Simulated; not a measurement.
## Bands by layer and vacuum level of monolayer Tl4O3

How far below the vacuum do the levels of monolayer Tl4O3 lie, and where along the normal do they sit? Spin–orbit coupling is left out of the bands unless a step names it.

Main program and level: unnamed code; DFT, PBEsol, plane-wave PAW, default files, scalar-relativistic.

Most raw output is cut from this account.

## (1) The starting structure

Symmetry: P2_1/m, No. 11, monoclinic system. Conventional cell: a = 7.747 Å, b = 3.503 Å, c = 11.065 Å, α = 90.00°, β = 109.25°, γ = 90.00°. Nearest to Tl lie 3 O at 2.51 to 2.68 Å. Nearest to Tl lie 3 O at 2.52 to 2.59 Å. Nearest to Tl lie 3 O at 2.41 to 2.77 Å. Tl has 6 O at 2.23 to 2.38 Å nearest. O has 6 Tl at 2.29 to 2.77 Å nearest. Nearest to O lie 5 Tl at 2.23 to 2.52 Å. Farther neighbours and most contacts between anions are not listed.

## (2) The crystal that the slab is cut from

The crystal itself, as given and without relaxation, is the reference for what the surface changes.

input.yaml

```yaml
crystal:
  lattice:
    - [7.7467147515, 0.0, 0.0]
    - [0.0, 3.5029154, 0.0]
    - [-3.6479472908, 0.0, 10.4463310167]
  atoms:
    - { symbol: Tl, position: [0.23114252, 0.75, 0.13487556] }
    - { symbol: Tl, position: [0.76885748, 0.25, 0.86512444] }
    - { symbol: Tl, position: [0.69629399, 0.75, 0.15400703] }
    - { symbol: Tl, position: [0.30370601, 0.25, 0.84599297] }
    - { symbol: Tl, position: [0.92226456, 0.75, 0.62788002] }
    - { symbol: Tl, position: [0.07773544, 0.25, 0.37211998] }
    - { symbol: Tl, position: [0.57156481, 0.25, 0.39175396] }
    - { symbol: Tl, position: [0.42843519, 0.75, 0.60824604] }
    - { symbol: O, position: [0.36285375, 0.75, 0.39110445] }
    - { symbol: O, position: [0.63714625, 0.25, 0.60889555] }
    - { symbol: O, position: [0.52327479, 0.75, 0.82166753] }
    - { symbol: O, position: [0.47672521, 0.25, 0.17833247] }
    - { symbol: O, position: [0.76825631, 0.75, 0.40013159] }
    - { symbol: O, position: [0.23174369, 0.25, 0.59986841] }
kpoints:
  mp_grid: { grid: [4, 6, 4] }
scf:
  occupations: { method: fermi_dirac, width: 0.02 }
  n_extra_bands: 4
hamiltonian:
  xc: pbesol
  pseudopotentials: { kind: paw }
output:
  forces: true
  stress: true
```

Started as:

```sh
dft run input.yaml --threads 4 --pin off --max-ram 14336MiB --backend cpu --events-out ev --progress --plain --runs-dir out
```

The job ended after 15 s (4 threads of Arm Neoverse V2, shared host; peak memory 1.1 GiB; 57 s of CPU time).

Numbers from this step:

* free energy: -93723.9998 eV
* Fermi energy: 8.451 eV
* gap by band count: 0.9553 eV
* symmetry operations: 4
* pressure: -1.241 GPa

The run ends at a pressure of -1.24 GPa, with forces up to 0.090 eV/Å.

## (3) Relaxing the atoms

System of this step: Tl4O3. The cell holds 14 atoms: 8 Tl and 6 O. Its edges and angles: a = 7.747 Å, b = 3.503 Å, c = 22.628 Å, α = 90.0°, β = 90.0°, γ = 90.0°. It derives from Tl4O3. How the cell was made: sheets cut from a layered crystal; 1 sheet. Regions: L1, 3 atoms (1 O and 2 Tl); L2, 4 atoms (2 O and 2 Tl); L3, 4 atoms (2 Tl and 2 O); rest, 3 atoms (1 O and 2 Tl). Vacuum lies along c.

Levels and vacuum steps follow bond lengths, so the atoms are relaxed first. A dispersion term is on.

input.yaml

```yaml
crystal:
  lattice:
    - [7.746714752, 0.0, 0.0]
    - [0.0, 3.5029154, 0.0]
    - [0.0, 0.0, 22.6284215251]
  atoms:
    - { symbol: Tl, position: [0.361468224, 0.25, 0.66855841] }
    - { symbol: Tl, position: [0.905325811, 0.25, 0.659726435] }
    - { symbol: O, position: [0.136349502, 0.75, 0.648496681] }
    - { symbol: Tl, position: [0.626594293, 0.75, 0.55903536] }
    - { symbol: O, position: [0.350415817, 0.25, 0.550271247] }
    - { symbol: Tl, position: [0.142010613, 0.75, 0.549971403] }
    - { symbol: O, position: [0.94926416, 0.25, 0.546103899] }
    - { symbol: O, position: [0.579833347, 0.75, 0.453896101] }
    - { symbol: Tl, position: [0.387086893, 0.25, 0.450028597] }
    - { symbol: O, position: [0.178681689, 0.75, 0.449728753] }
    - { symbol: Tl, position: [0.902503214, 0.25, 0.44096464] }
    - { symbol: O, position: [0.392748005, 0.25, 0.351503319] }
    - { symbol: Tl, position: [0.623771696, 0.75, 0.340273565] }
    - { symbol: Tl, position: [0.167629283, 0.75, 0.33144159] }
kpoints:
  mp_grid: { grid: [4, 6, 1] }
scf:
  occupations: { method: fermi_dirac, width: 0.02 }
  n_extra_bands: 12
hamiltonian:
  xc: pbesol
  pseudopotentials: { kind: paw }
  dispersion: d3bj
output:
  forces: true
  write_potential: true
  volumetric_format: []
relax:
  f_tol: 0.03
  max_steps: 45
```

The job ended after 62 s (4 threads; peak memory 1.5 GiB; 4 min of CPU time).

The steps of the relaxation:

```csv
step,energy less that of the first step (eV),largest force component (eV/Å)
1,0.0000,0.2828
2,0.0133,0.4216
3,-0.0503,0.0893
4,-0.0568,0.1038
5,-0.0590,0.0287
6,-0.0590,0.0288
```

Relaxation step 2 was tried and not accepted.

Forces are held to the 4 operations that the run works with; a distortion that breaks them can't arise in this run.

The atoms that moved most (Å):

```csv
atom,dx,dy,dz,length
Tl1,-0.031,0.000,-0.123,0.127
Tl14,0.031,0.000,0.123,0.127
Tl2,-0.035,0.000,-0.096,0.102
Tl13,0.035,0.000,0.096,0.102
O3,-0.016,0.000,-0.074,0.076
O12,0.016,0.000,0.074,0.076
O7,-0.036,0.000,-0.041,0.054
O8,0.036,0.000,0.041,0.054
```

A gap read on the k-mesh alone can miss the band edges.

Numbers from this step:

```
free energy                                                         : -93726.2828 eV
Fermi energy                                                        : 1.641 eV
gap on the k-mesh                                                   : 1.049 eV
ionisation potential, upper face                                    : 4.721 eV
upper vacuum level less the lowest empty level (Kohn–Sham affinity) : 3.672 eV
ionisation potential, lower face                                    : 4.721 eV
```

The relaxation ends 4.2 meV an atom lower, with a largest force component of 0.029 eV/Å.

## (4) Bands by layer

The main run: bands along the zone's path, the projected DOS and the planar potential.

input.yaml

```yaml
crystal:
  lattice:
    - [7.746714752, 0.0, 0.0]
    - [0.0, 3.5029154, 0.0]
    - [0.0, 0.0, 22.6284215251]
  atoms:
    - { symbol: Tl, position: [0.3574576673, 0.25, 0.6631053298] }
    - { symbol: Tl, position: [0.9007760429, 0.25, 0.655486658] }
    - { symbol: O, position: [0.1342660801, 0.75, 0.6452195082] }
    - { symbol: Tl, position: [0.6292053996, 0.75, 0.5595585967] }
    - { symbol: O, position: [0.3489134024, 0.25, 0.549949553] }
    - { symbol: Tl, position: [0.138341892, 0.75, 0.5480442749] }
    - { symbol: O, position: [0.9446362868, 0.25, 0.544313257] }
    - { symbol: O, position: [0.5844612199, 0.75, 0.455686743] }
    - { symbol: Tl, position: [0.3907556147, 0.25, 0.4519557251] }
    - { symbol: O, position: [0.1801841043, 0.75, 0.450050447] }
    - { symbol: Tl, position: [0.8998921071, 0.25, 0.4404414033] }
    - { symbol: O, position: [0.3948314267, 0.25, 0.3547804918] }
    - { symbol: Tl, position: [0.6283214638, 0.75, 0.344513342] }
    - { symbol: Tl, position: [0.1716398394, 0.75, 0.3368946702] }
kpoints:
  mp_grid: { grid: [4, 8, 1] }
scf:
  occupations: { method: fermi_dirac, width: 0.02 }
  n_extra_bands: 16
hamiltonian:
  xc: pbesol
  pseudopotentials: { kind: paw }
output:
  forces: true
  write_potential: true
  volumetric_format: []
  dos:
    projected: true
    de: 0.05
    e_range: [-30, 12]
    method: { smearing: { sigma: 0.12, scheme: gaussian } }
  eigenstates:
    kpoints:
      - [0.5, 0.0, 0.0]
      - [0.41666667, 0.0, 0.0]
      - [0.33333333, 0.0, 0.0]
      - [0.25, 0.0, 0.0]
      - [0.16666667, 0.0, 0.0]
      - [0.08333333, 0.0, 0.0]
      # [... 28 more points ...]
      - [0.5, 0.08333333, 0.0]
      - [0.5, 0.04166667, 0.0]
    e_range: [-8.0, 6.0]
    unfold:
      supercell_matrix: [[1, 0, 0], [0, 1, 0], [0, 0, 1]]
      layers:
        axis: 3
        edges: [0.160126, 0.442724, 0.442824, 0.557174, 0.557274, 0.839873]
```

Wall time 49 s (4 threads); peak memory 2.1 GiB; 3.2 min of CPU time.

This step gave:

| Property | Result |
| --- | --- |
| free energy | -93723.7485 eV |
| Fermi energy | 1.639 eV |
| gap on the k-mesh | 1.050 eV |
| zero of energy | valence-band maximum |
| share of occupied states in no projected shell | 0.0023 of the occupied states in the window |
| ionisation potential, upper face | 4.723 eV |
| upper vacuum level less the lowest empty level (Kohn–Sham affinity) | 3.673 eV |
| ionisation potential, lower face | 4.723 eV |

A(k,E), total over k along the path and E. Zero: valence-band maximum.

Ten even steps from '_' (0.1 eV⁻¹) to '@' (9.3 eV⁻¹), each cell a mean:
```
--::::--::..::::::==--------::__..++********++++++--::::--++----====------
++****++----====----**++==::::==++----------------==++==::..==++**==++++++
::--::::::::::........--::++**==::------------------::--==++++--====--::::
==--::....__________::==**++--::..__________________..::::----==--::--====
::::------========++==::::----++++++++++==----::....::--++++==------::::::
====------::::::::::--======--::________::----==++++**##**----::::::======
......::::--====--::........::::==--::--------++++++==..__....::::........
..::::::..________....________....::--------::....________________........
________..........________________________________________________________
__________________________________________________________________________
..::::::::--==========--::::..::::--------------::------------------::::..
**++********++++--::::--==****++++++**++==------======++******++++====++**
@@@@@@%%####**##%%@@%%####**####**======++++++++++++****++++****##@@@@@@@@
==============++++++******==--::--==++++++==========------------==--======
------------------------==++++**++==--====++********++++==--::------------
............................::::::====----------------------==----::......
______..............____________::::----------------::::::::..____________
::::::::..............::::--========--------::::........::::::------::::::
----======------==++++++==--====--------------====++++++++----------------
----::::::--------::::==++++------::::::::::------------==++++==----------
::::------------::::::________________________________________..::--::--::
__________________________________________________________________________
```
Columns: k along the path (Å⁻¹) from 0 to 2.60 (not evenly spaced); rows upwards: E (eV) from -7.17 to 6.23.

A(k,E), top over k along the path and E. Zero: valence-band maximum.

Values in eV⁻¹, 12 rows by 16 columns, each cell a mean:
```
1.03 1.07 0.81 0.95 1.50 1.00 0.81 1.72 1.95 1.85 1.56 1.41 1.32 1.32 1.22 1.06
1.18 0.59 0.42 0.31 0.54 1.75 1.59 0.78 0.73 0.85 1.00 1.09 1.45 1.59 1.44 1.45
1.42 1.40 1.25 1.28 1.40 1.50 1.43 1.19 1.13 1.04 0.93 1.14 1.79 1.49 1.34 1.33
0.51 0.72 0.86 0.84 0.80 0.62 0.87 0.82 0.70 1.16 1.46 1.30 0.61 0.50 0.45 0.41
0.30 0.34 0.37 0.35 0.21 0.06 0.18 0.47 0.62 0.30 0.12 0.08 0.05 0.06 0.16 0.28
0.36 0.48 0.76 0.88 0.86 0.55 0.44 0.55 0.58 0.77 0.83 0.74 0.54 0.50 0.49 0.39
2.14 2.07 1.86 1.61 1.41 1.72 1.95 1.55 1.49 1.34 1.32 1.52 1.91 1.95 2.00 2.10
1.08 1.05 1.03 1.14 1.40 1.40 1.21 1.41 1.47 1.66 1.75 1.50 1.09 0.99 1.01 1.07
0.44 0.45 0.47 0.45 0.43 0.45 0.69 1.07 1.13 0.95 0.86 0.79 0.83 0.64 0.54 0.47
0.95 0.75 0.67 0.68 0.72 1.05 1.13 0.89 0.81 0.76 0.72 0.86 0.94 1.08 1.00 0.99
0.84 1.07 1.21 1.25 1.45 1.27 1.09 1.08 1.08 1.09 1.12 1.15 1.23 1.16 0.86 0.79
0.64 0.61 0.55 0.51 0.25 0.07 0.06 0.06 0.06 0.06 0.05 0.05 0.05 0.16 0.54 0.64
```
Columns: k along the path (Å⁻¹) from 0 to 2.60 (not evenly spaced); rows upwards: E (eV) from -7.17 to 6.23.

A(k,E), middle over k along the path and E. Zero: valence-band maximum.

Values in eV⁻¹, 12 rows by 16 columns, each cell a mean:
```
0.73 0.51 0.52 0.64 0.75 0.57 0.35 0.72 0.95 1.00 0.94 0.77 0.58 0.54 0.87 0.83
0.32 0.38 0.27 0.20 0.33 0.63 0.72 0.43 0.37 0.34 0.28 0.37 0.55 0.68 0.33 0.32
0.64 0.69 0.70 0.69 0.72 0.89 0.86 0.99 1.02 0.93 0.76 0.89 1.24 0.87 0.70 0.65
0.53 0.66 0.92 0.95 0.90 0.82 0.86 0.67 0.57 1.00 1.34 1.16 0.79 0.79 0.65 0.49
0.39 0.37 0.30 0.29 0.21 0.06 0.16 0.38 0.48 0.21 0.08 0.06 0.06 0.07 0.23 0.39
0.41 0.46 0.48 0.47 0.43 0.28 0.36 0.57 0.56 0.34 0.22 0.35 0.72 0.82 0.74 0.48
3.10 2.81 2.51 2.47 2.26 2.21 2.29 2.05 2.06 2.07 1.95 1.95 1.85 2.05 2.56 3.04
2.08 2.24 2.45 2.48 2.73 2.65 1.71 1.14 1.13 1.58 1.90 1.84 1.68 1.67 1.83 2.03
0.36 0.40 0.48 0.45 0.39 0.57 1.11 1.28 1.25 1.31 1.46 1.45 1.56 1.25 0.78 0.43
0.51 0.53 0.62 0.61 0.49 0.54 1.01 1.61 1.66 1.25 0.97 0.79 0.59 0.63 0.53 0.52
1.25 1.12 0.92 0.96 1.38 1.56 1.29 1.02 1.01 1.08 1.20 1.31 1.43 1.40 1.26 1.25
0.40 0.47 0.55 0.52 0.27 0.09 0.09 0.11 0.12 0.10 0.09 0.08 0.07 0.13 0.35 0.39
```
Columns: k along the path (Å⁻¹) from 0 to 2.60 (not evenly spaced); rows upwards: E (eV) from -7.17 to 6.23.

Peaks of A(k,E) at the labelled points: for each region the eleven nearest the zero at most, each over 6 % of that point's highest, and the highest may be left out; weight and spread sum the levels within three half widths or 0.3 eV, so near peaks share levels. Peaks of the spectral function, the first 40 of 132 rows:

```csv
point,weight on,E (eV),A (1/eV),weight near the peak,rms spread of levels (eV)
X,total,-3.47,4.219,1,0
X,total,-2.55,7.242,2,0.032
X,total,-1.93,6.249,3,0.08
X,total,-1.79,9.252,3,0.08
X,total,-1.39,16.02,5,0.116
X,total,-1.07,12.39,5,0.155
X,total,-0.47,7.894,2,0.023
X,total,1.53,4.181,1,0
X,total,2.05,4.192,1,0
X,total,3.07,10.22,3,0.038
X,total,3.49,4.62,1,0
X,top,-3.47,1.611,0.386,0
X,top,-2.57,1.97,0.526,0.029
X,top,-1.79,2.355,0.696,0.075
X,top,-1.39,6.064,1.685,0.078
X,top,-1.07,2.69,1.049,0.16
X,top,-0.47,2.639,0.686,0.023
X,top,1.53,1.242,0.296,0
X,top,2.05,1.16,0.273,0
X,top,3.07,4.06,1.19,0.038
X,top,3.49,1.829,0.397,0
X,top,4.21,2.59,1.301,0.084
X,middle,-3.47,0.994,0.228,0
X,middle,-2.53,3.546,0.946,0.029
X,middle,-1.95,3.437,1.604,0.083
X,middle,-1.79,4.53,1.604,0.083
X,middle,-1.39,3.883,1.626,0.144
X,middle,-1.07,6.988,2.894,0.14
X,middle,-0.89,4.519,2.573,0.094
X,middle,-0.47,2.606,0.626,0.023
X,middle,1.53,1.69,0.406,0
X,middle,2.05,1.861,0.453,0
X,middle,3.07,2.008,0.595,0.039
Γ,total,-2.63,8.231,2,0
Γ,total,-1.95,9.351,3,0.07
Γ,total,-1.53,10.83,5,0.153
Γ,total,-1.41,10.74,4,0.07
Γ,total,-0.87,10.22,3,0.049
Γ,total,-0.43,8.494,3,0.118
Γ,total,-0.19,5.044,3,0.118
```

The DOS has structure finer than the step of the table below, so its rows give means over 1 eV, whole bins alone (the curve runs from -19.3 to 5.66 eV). Peaks (eV: height): total -16.7: 29.0, -9.8: 109, -1.4: 18.4; Tl 5d -9.8: 108; O 2p -10.1: 2.35, -5.7: 3.97, -2.3: 8.04, -1.4: 14.3; Tl 6s -5.7: 5.03, -5.1: 5.05, -4.7: 4.65, -4.2: 3.28; Tl 6p 3.6: 5.87, 4.8: 4.48, 5.1: 5.80, 5.5: 6.10.

Table of DOS by E, zero at the valence-band maximum; means over each step; values in states/eV/cell:

```csv
E (eV),total,Tl 5d,O 2p,Tl 6s,Tl 6p,O 2s
-18,0.329,0.00172,0.00152,0.0424,0.0507,0.232
-17,11.6,0.496,0.0229,0.277,1.49,9.27
-16,0.0863,0.00344,1.2e-4,6.4e-4,0.0112,0.0707
-15,0,0,0,0,0,0
-14,0,0,0,0,0,0
-13,0,0,0,0,0,0
-12,0,0,0,0,0,0
-11,0.742,0.707,0.0229,0.00672,0.00492,5.0e-4
-10,75.2,73.4,1.09,0.186,0.317,0.193
-9,4.02,3.68,0.0758,0.00477,0.0225,0.233
-8,0,0,0,0,0,0
-7,0.0690,0.00390,0.0119,0.0415,0.0105,0.00119
-6,5.34,0.269,1.69,2.65,0.542,0.190
-5,7.68,0.266,2.37,3.69,0.948,0.372
-4,3.30,0.0749,1.29,1.31,0.549,0.0637
-3,6.01,0.136,4.12,0.684,1.01,0.0311
-2,9.61,0.237,7.42,0.470,1.35,0.0554
-1,12.2,0.412,8.75,1.41,1.43,0.0551
0,3.82,0.0891,2.18,1.02,0.487,0.0121
1,0.267,0.00183,0.0607,0.0311,0.145,0.0234
2,3.61,0.0249,0.877,0.472,1.91,0.238
3,7.14,0.0374,1.39,1.35,3.93,0.245
4,6.21,0.0338,0.922,0.797,4.02,0.120
5,7.37,0.0211,0.650,0.515,4.54,0.113
```

Sums over each group's atoms; a table of it gives point samples, which can step over narrow peaks. Table of DOS of the group by E, zero at the valence-band maximum; 7 of 20 lines; values in states/eV:

```
E (eV)  layer 1: Tl 5d  other layers: Tl 5d  layer 2: Tl 5d  layer 3: Tl 5d  layer 2: O 2p  layer 3: O 2p  layer 1: O 2p
   -18               0                    0               0               0              0              0              0
   -17          0.0561               0.0561           0.297           0.297        0.00955        0.00955        0.00541
   -16               0                    0               0               0              0              0              0
   -15               0                    0               0               0              0              0              0
   -14               0                    0               0               0              0              0              0
   -13               0                    0               0               0              0              0              0
   -12               0                    0               0               0              0              0              0
   -11               0                    0               0               0              0              0              0
   -10            28.3                 28.3            22.1            22.1          0.438          0.438          0.297
    -9          0.0418               0.0418           0.133           0.133        0.00306        0.00306        0.00174
    -8               0                    0               0               0              0              0              0
    -7               0                    0               0               0              0              0              0
    -6          0.0318               0.0318          0.0896          0.0896          0.600          0.600          0.134
    -5          0.0630               0.0630          0.0972          0.0972          0.691          0.691          0.679
    -4          0.0165               0.0165          0.0192          0.0192          0.477          0.477          0.158
    -3          0.0187               0.0187          0.0366          0.0366           1.34           1.34          0.333
    -2          0.0312               0.0312          0.0504          0.0504           2.14           2.14          0.842
    -1          0.0257               0.0257           0.171           0.171           2.88           2.88           1.08
     0         0.00158              0.00158          0.0171          0.0171          0.275          0.275          0.173
     1          1.1e-4               1.1e-4          3.2e-4          3.2e-4         0.0103         0.0103        0.00158
     2         0.00309              0.00309         0.00775         0.00775          0.236          0.236          0.115
     3         0.00755              0.00755          0.0113          0.0113          0.566          0.566          0.222
     4         0.00646              0.00646         0.00814         0.00814          0.245          0.245          0.102
     5         0.00557              0.00557         0.00513         0.00513          0.168          0.168          0.155
```

This run's widths, added to any smearing of the DOS itself: Gaussian 0.6 eV, Lorentzian 0.05 eV plus 0.05 an eV of depth. The intensity by binding energy, zero at the valence-band maximum; values in % of the maximum within 13 eV:

```
binding energy (eV)  21.2 eV  40.8 eV  1486.7 eV  5950 eV  8047.8 eV
                 -1    0.912    0.178      0.135    0.142      0.149
                  0     21.3     1.65      0.666    0.953       1.18
                  1     83.4     6.28       1.76     2.11       2.48
                  2     69.2     5.13       1.20     1.31       1.50
                  3     39.5     3.03      0.988     1.21       1.43
                  4     17.3     1.61       1.11     1.60       1.95
                  5     26.7     2.67       2.32     3.40       4.21
                  6     17.2     2.30       2.12     2.85       3.38
                  7     1.93     1.75       1.74     1.83       1.90
                  8    0.587     3.89       3.90     3.91       3.92
                  9        -     22.0       22.1     22.1       22.1
                 10        -     98.8       99.0     99.0       99.0
                 11        -     16.7       17.1     17.1       17.1
                 12        -     3.45       3.51     3.50       3.51
                 13        -     1.51       1.56     1.54       1.54
                 14        -    0.875      0.953    0.910      0.912
                 15        -    0.639      0.815    0.708      0.711
                 16        -    0.852       1.62     1.13       1.14
                 17        -     1.62       3.79     2.44       2.47
                 18        -    0.527       1.07    0.751      0.767
                 19        -    0.251      0.394    0.309      0.312
```

Maxima picked by a test of local sharpness, so broad peaks and shoulders can be missing; peaks within 0.45 eV of a curve's cut are left out. Valence peaks, by row:

```
photon energy (eV)  binding energy (eV)  height (% of the maximum within 13 eV)  main shell  its share (%)
              21.2                5.168                                   27.32        O 2p          83.19
              21.2                1.368                                     100        O 2p          95.49
              40.8                9.968                                     100       Tl 5d          99.46
              40.8                1.368                                   7.524        O 2p           85.7
              1487                9.968                                     100       Tl 5d          99.79
              5950                9.968                                     100       Tl 5d           99.8
              8048                9.968                                     100       Tl 5d          99.76
```

[end of part 1 of 3]

[Logs are printed without paths, hosts, clocks, repeated set-up lines and the standing remarks that a program may print on its own settings, such as how far it seeks lower states.]

[Hosts, paths, dates, database ids (printed as entryN), source tags and the programs' standing remarks are cut or masked in the printed files.]

[Maps of the electrostatic potential energy from the program leave out the sawtooth potential of an applied field or a dipole correction, so their vacuum need not be flat; work functions include it.]
